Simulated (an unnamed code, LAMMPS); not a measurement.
## Localised basis functions on aqueous N(CH3)4+ and I-, 1.0 mol of salt per kg of water at 300 K (186 atoms)

Aim: test how closely localised support functions follow the reference on aqueous N(CH3)4+ and I-, 1.0 mol of salt per kg of water at 300 K (186 atoms), and at what cost. A setting counts as converged where the r.m.s. difference of forces stays under 1 % of the r.m.s. force.

Program: the unnamed code. Level of theory: Kohn-Sham DFT, PBE+D3(BJ), PAW (set soft_2, large core), plane waves. Results are calculated unless marked as measured.

**1. The structure**

The cell holds 186 atoms: 4 C, 1 N, 124 H, 56 O and 1 I. Cell: a = 12.360 Å, b = 12.360 Å, c = 12.360 Å, α = 90.0°, β = 90.0°, γ = 90.0°. 56 H2O, 1 N(CH3)4+, 1 I- placed at random, at 1.06 g/cm³; overlaps pushed apart, then 10 ps at 420 K with Joung-Cheatham ions (J. Phys. Chem. B 112, 9020 (2008)); MMFF94 bonds, angles, torsions, charges and radii (Halgren, J. Comput. Chem. 17, 490 (1996)) in harmonic and 12-6 forms; SPC/E water (Berendsen, Grigera and Straatsma, J. Phys. Chem. 91, 6269 (1987)); charges of ions scaled by 0.85. Snapshot after 20 ps at 300 K and fixed volume.

What the set-up can't give: The network of contacts between molecules at the start is that of the classical potential that made the cell, and needn't be the one that DFT or experiment would give. The density was typed from a rule of thumb and may lie off the real one at this temperature. Sampling is at Γ alone, for a cell whose shortest periodic width is 12 Å. The levels lack spin–orbit coupling, which is large for the heavy elements here.

**2. The classical run that made the cell**

A classical potential supplies the starting structure, since it reaches far longer times than DFT.

This step: classical MD, Joung-Cheatham ions (J. Phys. Chem. B 112, 9020 (2008)); MMFF94 bonds, angles, torsions, charges and radii (Halgren, J. Comput. Chem. 17, 490 (1996)) in harmonic and 12-6 forms; SPC/E water (Berendsen, Grigera and Straatsma, J. Phys. Chem. 91, 6269 (1987)); charges of ions scaled by 0.85 (LAMMPS 22 Jul 2025 - Update 4).

Contents of in.lmp:

```
# aqueous N(CH3)4+ and I-, 1.0 mol of salt per kg of water
units real
atom_style full
boundary p p p
bond_style harmonic
angle_style harmonic
dihedral_style opls
improper_style harmonic
special_bonds lj 0 0 0.5 coul 0 0 0.75
read_data data.lmp
neigh_modify delay 0 every 1 check yes one 4000
comm_modify cutoff 12.0
timestep 0.5
thermo_style custom step time temp pe press density
thermo_modify norm yes
# push overlapping molecules apart
pair_style soft 2.6
pair_coeff * * 0.0
variable a equal ramp(1,60)
fix ad all adapt 1 pair soft a * * v_a
velocity all create 420 187046 mom yes dist gaussian
fix lim all nve/limit 0.03
fix lan all langevin 420 420 50 187047 zero yes
thermo 1000
run 3000 post no
unfix ad
pair_style lj/cut/coul/long 9.0
pair_modify mix arithmetic tail yes
pair_coeff 1 1 0.0678 3.3680   # C
pair_coeff 2 2 0.0721 3.3270   # N
pair_coeff 3 3 0.0216 2.5400   # H
pair_coeff 4 4 0.1553 3.1660   # O
pair_coeff 5 5 0.0000 1.0000   # H
pair_coeff 6 6 0.0428 5.2011   # I
# [... 19 lines left out ...]
compute msd all msd com yes
thermo 5000
fix md all nvt temp 300 300 100
run 20000 post no
print "== T300: mean square displacement over the hold $(c_msd[4]:%.2f) A^2"
unfix md
uncompute msd
write_dump all custom T300.dump id type xs ys zs modify sort id
```

Launch:

```sh
lmp -in in.lmp -log none -nocite
```

Numbers of over 12 decimals in the logs are rounded to 6 here.

Output:

```text
LAMMPS (22 Jul 2025 - Update 4)
Reading data file ...
  orthogonal box = (0 0 0) to (12.35999 12.35999 12.35999)
  186 atoms
  orthogonal box = (0 0 0) to (12.35999 12.35999 12.35999)
  128 bonds
  86 angles
  36 dihedrals
   Step          Time           Temp          PotEng         Press         Density
         0   0              420            0.22427347     7510.1678      1.0639988
      1000   500            411.77787      0.98333286     29042.438      1.0639988
      2000   1000           406.46394      0.8058819      37776.966      1.0639988
      3000   1500           394.23196      0.9087551      42982.234      1.0639988
[... 29 lines left out ...]
   Step          Time           Temp          PotEng         Press         Density
[... 4 lines left out ...]
   Step          Time           Temp          PotEng         Press         Density
[... 2 lines left out ...]
     25000   24000          325.86216     -3.7148916     -1061.5145      1.0639988
     30000   29000          282.74744     -3.8338385      147.3038       1.0639988
     35000   34000          305.91958     -3.6615372      1065.202       1.0639988
     37000   36000          306.67738     -3.747718      -2961.1523      1.0639988
== T300: mean square displacement over the hold 22.93 A^2
```

The input also reads data.lmp (atoms, bonds and types; not printed here).

**3. Plane-wave single point**

The first run uses the default basis; a harder plane-wave run follows as the reference for the support functions.

Contents of input.yaml:

```yaml
crystal:
  lattice:
    - [12.35999, 0.0, 0.0]
    - [0.0, 12.35999, 0.0]
    - [0.0, 0.0, 12.35999]
  atoms:
    - { symbol: C, position: [0.34394, 0.98848, 0.39892] }
    - { symbol: "N", position: [0.25028, 0.07262, 0.41928] }
    - { symbol: C, position: [0.2979, 0.18134, 0.42542] }
    - { symbol: C, position: [0.16656, 0.07519, 0.32912] }
    - { symbol: C, position: [0.18703, 0.03731, 0.51478] }
    - { symbol: H, position: [0.32354, 0.91621, 0.35131] }
    - { symbol: H, position: [0.41167, 0.03388, 0.36108] }
    - { symbol: H, position: [0.37317, 0.96046, 0.47518] }
    - { symbol: H, position: [0.22799, 0.23474, 0.42835] }
    - { symbol: H, position: [0.34539, 0.20214, 0.34813] }
    - { symbol: H, position: [0.34371, 0.19025, 0.49449] }
    - { symbol: H, position: [0.10988, 0.13594, 0.35872] }
    - { symbol: H, position: [0.13245, 0.99288, 0.31708] }
    - { symbol: H, position: [0.20945, 0.09743, 0.25697] }
    - { symbol: H, position: [0.14188, 0.96147, 0.49896] }
    - { symbol: H, position: [0.24491, 0.01747, 0.58159] }
    - { symbol: H, position: [0.12944, 0.09977, 0.53781] }
    - { symbol: O, position: [0.86848, 0.02204, 0.29603] }
    - { symbol: H, position: [0.84829, 0.9642, 0.34888] }
    - { symbol: H, position: [0.89126, 0.98805, 0.22624] }
    - { symbol: O, position: [0.96491, 0.57522, 0.30059] }
    - { symbol: H, position: [0.91942, 0.60647, 0.24143] }
    - { symbol: H, position: [0.97245, 0.62934, 0.36026] }
    - { symbol: O, position: [0.65293, 0.91263, 0.75658] }
    - { symbol: H, position: [0.60028, 0.88, 0.70454] }
    - { symbol: H, position: [0.68451, 0.85442, 0.80306] }
    - { symbol: O, position: [0.26357, 0.69042, 0.52301] }
    - { symbol: H, position: [0.22743, 0.72219, 0.58805] }
    - { symbol: H, position: [0.2184, 0.70462, 0.45741] }
    - { symbol: O, position: [0.05865, 0.33549, 0.66445] }
    - { symbol: H, position: [0.0207, 0.39902, 0.69717] }
    - { symbol: H, position: [0.00457, 0.28765, 0.62795] }
    [... 148 atom lines left out ...]
    - { symbol: H, position: [0.28501, 0.29546, 0.75821] }
    - { symbol: H, position: [0.17997, 0.26136, 0.68568] }
    - { symbol: O, position: [0.88786, 0.3866, 0.41242] }
    - { symbol: H, position: [0.8216, 0.41346, 0.45028] }
    - { symbol: H, position: [0.92293, 0.44778, 0.37277] }
    - { symbol: I, position: [0.11954, 0.58876, 0.95556] }
kpoints:
  mp_grid: { grid: [1, 1, 1] }
hamiltonian:
  xc: pbe
  dispersion: d3bj
  pseudopotentials: { kind: paw, core: large }
scf:
  occupations: { method: fermi_dirac, width: 0.025 }
output:
  forces: true
  stress: true
  populations: intrinsic
  dos:
    method: { smearing: { sigma: 0.1 } }
    de: 0.1
    projected: { site_lists: { C: [C], H: [H], I: [I], "N": ["N"], O: [O] } }
  eigenvalues: true
  write_density: true
  write_potential: true
  volumetric_format: npy
```

Launch:

```sh
dft run input.yaml --threads 8 --pin off --max-ram 15872MiB --backend cpu --events-out ev --progress --plain --runs-dir out
```

Output:

```text
Engine: dft, x86_64-unknown-linux-gnu
Pseudopotentials: kind: paw
Pseudopotential: C, paw, valence charge 4, recommended cutoff 420 eV (normal), C.paw
Pseudopotential: N, paw, valence charge 5, recommended cutoff 420 eV (normal), N.paw
Pseudopotential: H, paw, valence charge 1, recommended cutoff 420 eV (normal), H.paw
Pseudopotential: O, paw, valence charge 6, recommended cutoff 420 eV (normal), O.paw
Pseudopotential: I, paw, valence charge 7, recommended cutoff 420 eV (normal), I.paw#standard-large-core
Functional definition: PBE
  parameter kappa = 0.804
  parameter beta = 0.066725
  exchange = pbe_x(kappa = kappa, mu = beta*pi^2/3)
  correlation = pbe_c(beta = beta)
Crystal: 186 atoms, lattice volume = 1888.228 Å³
Basis set: ecut = 420 eV, 37073 PW (Γ), exchange–correlation on 180×180×180 points (8 copies of the dense FFT grid, shifted against one another)
Bands: 430, of which v1, the nominal top of the filled ones, is band 244 counted from 1 (243 counted from 0)
Symmetry: 1 space group operations
Space group: P1 (ITA 1), of the structure as read, at distance tolerance 1.2e-4 Å
k-points: 1
Non-local potential: C, projectors of the file, l = 0: 2, l = 1: 2, l = 2: 1
Non-local potential: N, projectors of the file, l = 0: 2, l = 1: 2, l = 2: 1
Non-local potential: H, projectors of the file, l = 0: 2, l = 1: 1
Non-local potential: O, projectors of the file, l = 0: 2, l = 1: 2, l = 2: 1
Non-local potential: I, projectors of the file, l = 0: 2, l = 1: 2, l = 2: 2, l = 3: 1
PAW form: soft (Blöchl's): semilocal exchange-correlation on the pseudo side does not see the compensation charge
PAW one-centre angular grid: C, 110 points (default); XC on 64 Gauss nodes
PAW one-centre angular grid: N, 110 points (default); XC on 64 Gauss nodes
PAW one-centre angular grid: H, 110 points (default); XC on 64 Gauss nodes
PAW one-centre angular grid: O, 110 points (default); XC on 64 Gauss nodes
PAW one-centre angular grid: I, 194 points (default); XC on 64 Gauss nodes
Initial density: superposition of atomic densities (chi_scale 0.1, normalization cell), built separately for each of the 56 bonded fragments (scf.initial_density.interfragment_charge_transfer: auto; true builds it for the cell as a whole; a typed value also counts as a typed key of the start: scf.initial_density.chi_scale says what that changes, if anything)
Initial wavefunctions: pseudopotential atomic-orbital guess
Functional: x = pbe(κ = 0.804, μ = 0.219515), c = pbe(β = 0.066725)
SCF iter   1: F=—  HF=-40392.111193 eV  |F-HF|=—  |Δ(HF+E_count)|=         —  Δρ=1.11e-1  dr2=2.07e2  ethr=3.10e-3  ⟨swp⟩=6.0  Hψ=1934  notcnv=0  defer=54
preconditioner: auto → Resta (q_TF=auto, 2.177 Å⁻¹)  ε∞=2.1  [insulator: Δε(μ)=4.490 eV  Ē_g=15.450 eV  σ=0.025 eV  W_gap=1.00  n_scr=340 (ndim 8)  ℏωp=16.5 eV  f_vac=0.142  D(μ)=0.00/eV (n_scr^D=0)  ε∞_Penn≈2.1]
SCF iter   2: F=—  HF=-40335.217974 eV  |F-HF|=—  |Δ(HF+E_count)|=    5.69e1  Δρ=4.80e-2  dr2=1.75e1  ethr=3.10e-3  ⟨swp⟩=3.0  Hψ=877  notcnv=0  defer=178
SCF iter   3: F=—  HF=-40332.326892 eV  |F-HF|=—  |Δ(HF+E_count)|=    2.89e0  Δρ=2.04e-2  dr2=4.63e0  ethr=3.10e-3  ⟨swp⟩=2.0  Hψ=503  notcnv=0  defer=178
SCF iter   4: F=—  HF=-40331.700651 eV  |F-HF|=—  |Δ(HF+E_count)|=   6.26e-1  Δρ=2.88e-3  dr2=1.50e-1  ethr=9.49e-4  ⟨swp⟩=3.0  Hψ=450  notcnv=0  defer=178
SCF iter   5: F=—  HF=-40331.713262 eV  |F-HF|=—  |Δ(HF+E_count)|=   1.26e-2  Δρ=1.42e-3  dr2=2.98e-2  ethr=3.06e-5  ⟨swp⟩=3.0  Hψ=749  notcnv=0  defer=178
SCF iter   6: F=—  HF=-40331.722438 eV  |F-HF|=—  |Δ(HF+E_count)|=   9.18e-3  Δρ=4.59e-4  dr2=4.43e-3  ethr=6.11e-6  ⟨swp⟩=2.0  Hψ=503  notcnv=0  defer=178
SCF iter   7: F=—  HF=-40331.724061 eV  |F-HF|=—  |Δ(HF+E_count)|=   1.62e-3  Δρ=1.20e-4  dr2=3.18e-4  ethr=9.07e-7  ⟨swp⟩=2.0  Hψ=503  notcnv=0  defer=178
SCF iter   8: F=—  HF=-40331.724131 eV  |F-HF|=—  |Δ(HF+E_count)|=   7.06e-5  Δρ=6.08e-5  dr2=5.64e-5  ethr=6.51e-8  ⟨swp⟩=2.0  Hψ=495  notcnv=0  defer=178
SCF iter   9: F=—  HF=-40331.727189 eV  |F-HF|=—  |Δ(HF+E_count)|=   3.06e-3  Δρ=1.88e-5  dr2=5.38e-6  ethr=1.16e-8  ⟨swp⟩=2.0  Hψ=673  notcnv=0  defer=178
SCF iter  10: F=—  HF=-40331.727190 eV  |F-HF|=—  |Δ(HF+E_count)|=   8.17e-7  Δρ=4.65e-6  dr2=4.18e-7  ethr=1.10e-9  ⟨swp⟩=2.0  Hψ=495  notcnv=0  defer=178
SCF iter  11: F=—  HF=-40331.727190 eV  |F-HF|=—  |Δ(HF+E_count)|=   2.08e-7  Δρ=3.20e-6  dr2=1.51e-7  ethr=2.05e-11  ⟨swp⟩=22.0  Hψ=4656  notcnv=0
SCF iter  12: F=-40331.727190 eV  HF=-40331.727190 eV  |F-HF|=4.93e-9  |Δ(HF+E_count)|=   2.29e-8  Δρ=6.39e-7  dr2=5.73e-9  ethr=2.05e-11  ⟨swp⟩=10.0  Hψ=2083  notcnv=0
SCF 1 converged in 12 iterations: F = -40331.727190 eV  dr2 = 5.73e-9
  greatest PAW one-centre occupation: 0.865 electrons in one spin orbital (limit 2), on the O atom at site 98 (counted from 0), in its partial waves of l = 0
WARN: The input density's exchange-correlation potential varies sharply where the density is thin. Do not read a vacuum level from v_tot or v_xc, or from such a field of the output density. On a cell that repeats whose density bears no net charge and no dipole along the vacuum's axis use v_es (v_loc + v_h of the components); [...]
SCF converged after 12 iterations
Free energy (F): -40331.727190 eV
Harris-Foulkes:  -40331.727190 eV  (|F-HF|=4.93e-9)
Internal energy: -40331.727190 eV  (E = F + TS)
E sigma→0 (E₀):  -40331.727190 eV
Fermi energy:    0.071527 eV
--- Per-component energies (eV) ---
  E_band       = -4581.440691
  E_kinetic    = 12050.153879
  E_local      = -38129.960153  (includes V_loc(G=0)·N_el)
  E_nonlocal   = 3138.985795
  E_hartree    = 13784.312773
  E_xc         = -5869.612136
  E_vxc        = -7051.441259  (∫ρ·V_xc dr)
  E_paw        = -13981.865248  (= ΣΔE_a)
  E_vpaw       = -2157.800649  (= ΣTr[D̂ρ^β])
  E_aug_tail   = -0.005716  (compensation charges beyond the density's cutoff)
  E_ewald      = -11317.110282
  E_disp       = -6.626102  (pairwise vdW)
  E_smearing   = -0.000000  (= −TS)
  E_closure    = 0.000000  (closes the sum)
  Σ components = -40331.727190   (vs F -40331.727190, Δ=0.00e0)
--- Forces (eV/Å), atoms counted from 1 ---
  atom   1  C      0.08397750     1.11680270    -0.66611423
  atom   2  N      0.38778632    -2.63999040    -1.40213764
  atom   3  C     -0.99389139     0.81309821    -2.53109829
  atom   4  C      0.64794186    -0.80293926     0.36242097
  atom   5  C      0.75243490    -0.66672250     1.56615641
  atom   6  H     -0.55323142     0.50345784    -0.10049802
  atom   7  H     -0.60197778    -0.37023201    -0.06231423
  atom   8  H      0.13356181    -0.14783947     1.01465611
  atom   9  H      0.01230210     0.51038596     0.16765126
  atom  10  H     -0.71970381    -0.63712627     1.30451644
  atom  11  H      1.50435461     0.21306660     1.92791043
  atom  12  H     -0.41808482    -0.10046746    -0.60523362
  atom  13  H      0.02694755     0.55752781     0.29847831
  atom  14  H      0.03899554     0.49881395    -0.67750415
[...]
atom 185  H     -0.81383215    -0.60532618     0.63076161
  atom 186  I      0.11645040     0.13646638    -0.17547833
  max |Σ_I F_I| component: 5.51e-5 eV/Å
--- Stress (GPa, compression-positive) ---
       -2.473188      -0.479820       0.071036
       -0.479820      -2.459331       0.195227
        0.071036       0.195227      -2.584678
  P = ⅓ Tr σ = -2.5057 GPa (-25.057 kbar)
--- Band table (eV) ---
  k-point 0: bands = ["-21.9908", "-21.7026", "-21.6342", "-21.5975", [... 414 levels ...], "10.8781", "10.8975", "10.9307", "10.9869", "11.0283", "11.0472", "11.0788", "11.0911", "11.1012", "11.1757", "11.1942", "11.2261"]
--- intrinsic populations: 186 sites ---
  site symbol       q [e]
     0      C      4.4248
     1      N      4.8955
     2      C      4.4271
[...]
185      I      7.5164
  spilling = 0.000000 (of n_electrons = 488.000000)
```

Elapsed: 23 s, on 8 threads of AMD EPYC 7R43, shared host; peak memory 2.7 GiB.

Reading the cycles: dr2 is the Hartree energy of the density residual (eV), the measure of convergence; HF is the Harris–Foulkes estimate of the energy, which meets the free energy F at convergence.

The program notes that potentials were chosen by core size and the exchange-correlation potential is rough where the density is thin.

The run gave:

* free energy: -40331.7272 eV
* free energy per atom: -216.8372 eV/atom
* SCF cycles: 12
* pressure: -2.506 GPa
* r.m.s. force component: 0.5376 eV/Å
* longest force: 3.014 eV/Å
* Fermi energy: 0.07153 eV
* gap (highest filled to lowest empty level): 3.857 eV

The r.m.s. force component of 0.54 eV/Å and the pressure of -2.5 GPa set the scale for the differences below.

**4. Plane waves at 750 eV (750 eV)**

The grid of the support functions holds more waves than the default cutoff, so they are judged against a harder plane-wave run.

input.yaml, the sections that differ from step 3:

```yaml
output:
  forces: true
  eigenvalues: true
basis:
  ecutwfc: "750 eV"
# crystal, kpoints, hamiltonian, scf: as in step 3
```

Output:

```text
[...]
Crystal: 186 atoms, lattice volume = 1888.228 Å³
Basis set: ecut = 750 eV, 88183 PW (Γ), exchange–correlation on 240×240×240 points (8 copies of the dense FFT grid, shifted against one another)
Bands: 430, of which v1, the nominal top of the filled ones, is band 244 counted from 1 (243 counted from 0)
Symmetry: 1 space group operations
[...]
k-points: 1
[...]
SCF iter   1: F=—  HF=-40393.102307 eV  |F-HF|=—  |Δ(HF+E_count)|=         —  Δρ=1.11e-1  dr2=2.08e2  ethr=3.10e-3  ⟨swp⟩=6.0  Hψ=1942  notcnv=0  defer=91
[...]
SCF iter   3: F=—  HF=-40333.259409 eV  |F-HF|=—  |Δ(HF+E_count)|=    2.97e0  Δρ=2.05e-2  dr2=4.67e0  ethr=3.10e-3  ⟨swp⟩=2.0  Hψ=572  notcnv=0  defer=31
automatic band count: iteration 3 solves 283 bands in place of 430: the levels show a gap, and the empty bands left out lie too high to hold charge; the band table lists the bands solved (type scf.n_extra_bands for more)
SCF iter   4: F=—  HF=-40332.581970 eV  |F-HF|=—  |Δ(HF+E_count)|=   6.77e-1  Δρ=3.04e-3  dr2=1.55e-1  ethr=9.56e-4  ⟨swp⟩=4.0  Hψ=455  notcnv=0  defer=31
SCF iter   5: F=—  HF=-40332.594152 eV  |F-HF|=—  |Δ(HF+E_count)|=   1.22e-2  Δρ=1.44e-3  dr2=2.96e-2  ethr=3.18e-5  ⟨swp⟩=4.0  Hψ=581  notcnv=0  defer=31
[...]
SCF iter  10: F=—  HF=-40332.606605 eV  |F-HF|=—  |Δ(HF+E_count)|=   6.51e-7  Δρ=3.50e-6  dr2=2.70e-7  ethr=1.07e-9  ⟨swp⟩=2.0  Hψ=496  notcnv=0  defer=31
SCF iter  11: F=-40332.606605 eV  HF=-40332.606605 eV  |F-HF|=2.20e-8  |Δ(HF+E_count)|=   1.31e-7  Δρ=1.96e-6  dr2=5.91e-8  ethr=2.05e-11  ⟨swp⟩=17.0  Hψ=1609  notcnv=0
SCF 1 converged in 11 iterations: F = -40332.606605 eV  dr2 = 5.91e-8
[...]
SCF converged after 11 iterations
Free energy (F): -40332.606605 eV
[...]
Internal energy: -40332.606605 eV  (E = F + TS)
E sigma→0 (E₀):  -40332.606605 eV
Fermi energy:    0.071204 eV
[...]
Σ components = -40332.606605   (vs F -40332.606605, Δ=0.00e0)
--- Forces (eV/Å), atoms counted from 1 ---
  atom   1  C      0.09178871     1.11110000    -0.66641026
  atom   2  N      0.38863209    -2.63918654    -1.40194145
  atom   3  C     -0.99244562     0.82084358    -2.52946042
  atom   4  C      0.64272486    -0.80197170     0.35622351
[...]
atom 186  I      0.11656205     0.13633032    -0.17563675
  max |Σ_I F_I| component: 4.56e-5 eV/Å
--- Band table (eV) ---
[...]
```

The job ended after 22 s (8 threads; peak memory 5.5 GiB; 2.7 min of CPU time).

Forces differ from the reference by 10.0 meV/Å r.m.s., 1.9 % of their size, over a tolerance of 1 %; the energy by -4.7 meV/atom. This is the tighter run, so the reference isn't converged in this setting (nor is this run shown to be).

(Part 1 of 3 ends here.)

[Logs are printed without paths, hosts, clocks, repeated set-up lines and the standing remarks that a program may print on its own settings, such as how far it seeks lower states.]

[Hosts, paths, dates, database ids (printed as entryN), source tags and the programs' standing remarks are cut or masked in the printed files.]

[The MMFF94 radii named for the starting cell were scaled by 0.96; in molecules described by MMFF94, hydrogen bound to N, O or S took a small fixed 12-6 site in their place.]
